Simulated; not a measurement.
## SiC (Moissanite 3C, F-43m): energy less the reference against strain, fitted and tested on a withheld row

System: SiC (Moissanite 3C, F-43m), 1 C and 1 Si in the cell. From the study “SiC (Moissanite 3C, F-43m) under uniaxial strain along [001]”.

Method: DFT LDA, scalar-relativistic, plane waves, PAW; PAW set soft_1. Settings shared by all rows: cutoff 420 eV. The PAW files were made for PBE; the program adapts parts of them to the functional of the run, but their partial waves stay those of PBE, an approximation that was not tested in this session. Only the zone centre was solved, so an instability at another wavevector cannot show here.

Stress is positive in compression; energies are extrapolated to zero smearing, and E0 is that at rest; the edges not held and the atoms are relaxed in each cell.

Results; the value marked ? is withheld:

```tsv
strain (%)	energy less the reference (meV/atom)
-4	16.04
-3	9.12
-2	4.10
-1	1.04
0	0.00
1	1.05
2	4.23
3	?
4	17.14
```

Fit the rows given and predict the energy less the reference at strain = 3 %.

**Law.** Counted from rest, the energy starts with the square of the strain, and a cubic term holds the first anharmonic part. In symbols, E = c2 x² + c3 x³, x in %, with energy less the reference in meV/atom.

**Fit.** Least squares on 7 rows gives c2 = 1.0374 and c3 = 0.0085401.

```tsv
strain (%)	computed	fit	computed − fit
-4	16.04	16.052	-0.012
-3	9.12	9.106	0.014
-2	4.10	4.081	0.019
-1	1.04	1.029	0.011
1	1.05	1.046	0.004
2	4.23	4.218	0.012
4	17.14	17.145	-0.005
```

The cubic term is positive, so stretching costs more than compression of the same size.

**Prediction.** At strain = 3 % the law predicts 9.567 meV/atom. The computed value is 9.58 meV/atom, 0.013 above the prediction. The row lies between fitted rows, so this is an interpolation. The miss is about equal to the rms residual of the fit, 0.012.

Wall times in the study that this comes from, which may hold more runs than are used here (LDA, SiC, 2 atoms, cutoff 420 eV), all on 4 threads of Arm Neoverse V2, shared host:

| run | k-mesh | runs | wall time |
| --- | --- | --- | --- |
| cell relaxation | 10×10×10 | 1 | 1.7 s |
| cell relaxation | 12×12×12 | 9 | 1.7 to 5 s each |
| DFPT phonons | 12×12×12 | 9 | 9.1 to 29 s each |

[Logs are printed without paths, hosts, clocks, repeated set-up lines and the standing remarks that a program may print on its own settings, such as how far it seeks lower states.]

[Hosts, paths, dates, database ids (printed as entryN), source tags and the programs' standing remarks are cut or masked in the printed files.]
